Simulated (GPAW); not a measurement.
Two runs on P2Ru (Pnnm).

Symmetry: Pnnm, No. 58, orthorhombic system. The conventional cell has a = 5.117 Å, b = 5.891 Å, c = 2.871 Å, α = 90.00°, β = 90.00°, γ = 90.00°. Nearest to P lie 1 P at 2.23 Å and 3 Ru at 2.35 to 2.37 Å. Nearest to Ru lie 6 P at 2.35 to 2.37 Å. Farther neighbours are not listed.

```
P Ru
1.0
     5.11690    0.00000    0.00000
     0.00000    5.89150    0.00000
     0.00000    0.00000    2.87090
P Ru
4 2
Cartesian
  0.8274 2.1958 0.0000
  4.2895 3.6957 0.0000
  3.3859 0.7500 1.4354
  1.7310 5.1415 1.4354
  0.0000 0.0000 0.0000
  2.5585 2.9457 1.4354
```

The cell and positions come from the Crystallography Open Database and are kept as given unless a step says otherwise.

The first (GPAW, G0W0 on LDA, PAW, 4×4×6 mesh, 102 bands, screening to 65 eV, Godby-Needs plasmon pole) moved the gap on the mesh from 0.53 eV to 0.75 eV.

Question: What gap does the second give (GPAW, G0W0 on LDA, PAW, 4×4×6 mesh, 102 bands, screening to 65 eV, full frequency, Hilbert transform)?

0.76 eV, that is +0.01 eV from the first. These two treatments agree here; that need not hold for other pole counts or grids.

These stock PAW sets were not made for GW.

The 4×4×6 mesh is coarse for this cell, which bears on the long-range parts of exchange and screening.

Measured cost of this study's runs, whether or not they are used above (GPAW, LDA, P2Ru, 6 atoms, k-mesh 4×4×6, cutoff 450 eV), all on 8 MPI ranks of Arm Neoverse V2, shared host:

| run | bands | screening cutoff | frequencies | wall time |
| --- | --- | --- | --- | --- |
| states at fixed density | 112 | – | – | 36 s |
| G0W0 | 102 | 65 eV | plasmon pole | 2.8 min |
| G0W0 | 102 | 65 eV | full frequency | 4.8 min |

Each time is that of one step. Some steps read the files of earlier runs, which need not all be listed here.

[Paths, hosts, dates, memory and timing lines, banners, echoed tables and standing remarks are left out of the program output.]

[Logs are printed without paths, hosts, clocks, repeated set-up lines and the standing remarks that a program may print on its own settings, such as how far it seeks lower states.]

[Runs of the session that timed out or met a known fault of the program may be left out.]

[Hosts, paths, dates, database ids (printed as entryN), source tags and the programs' standing remarks are cut or masked in the printed files.]
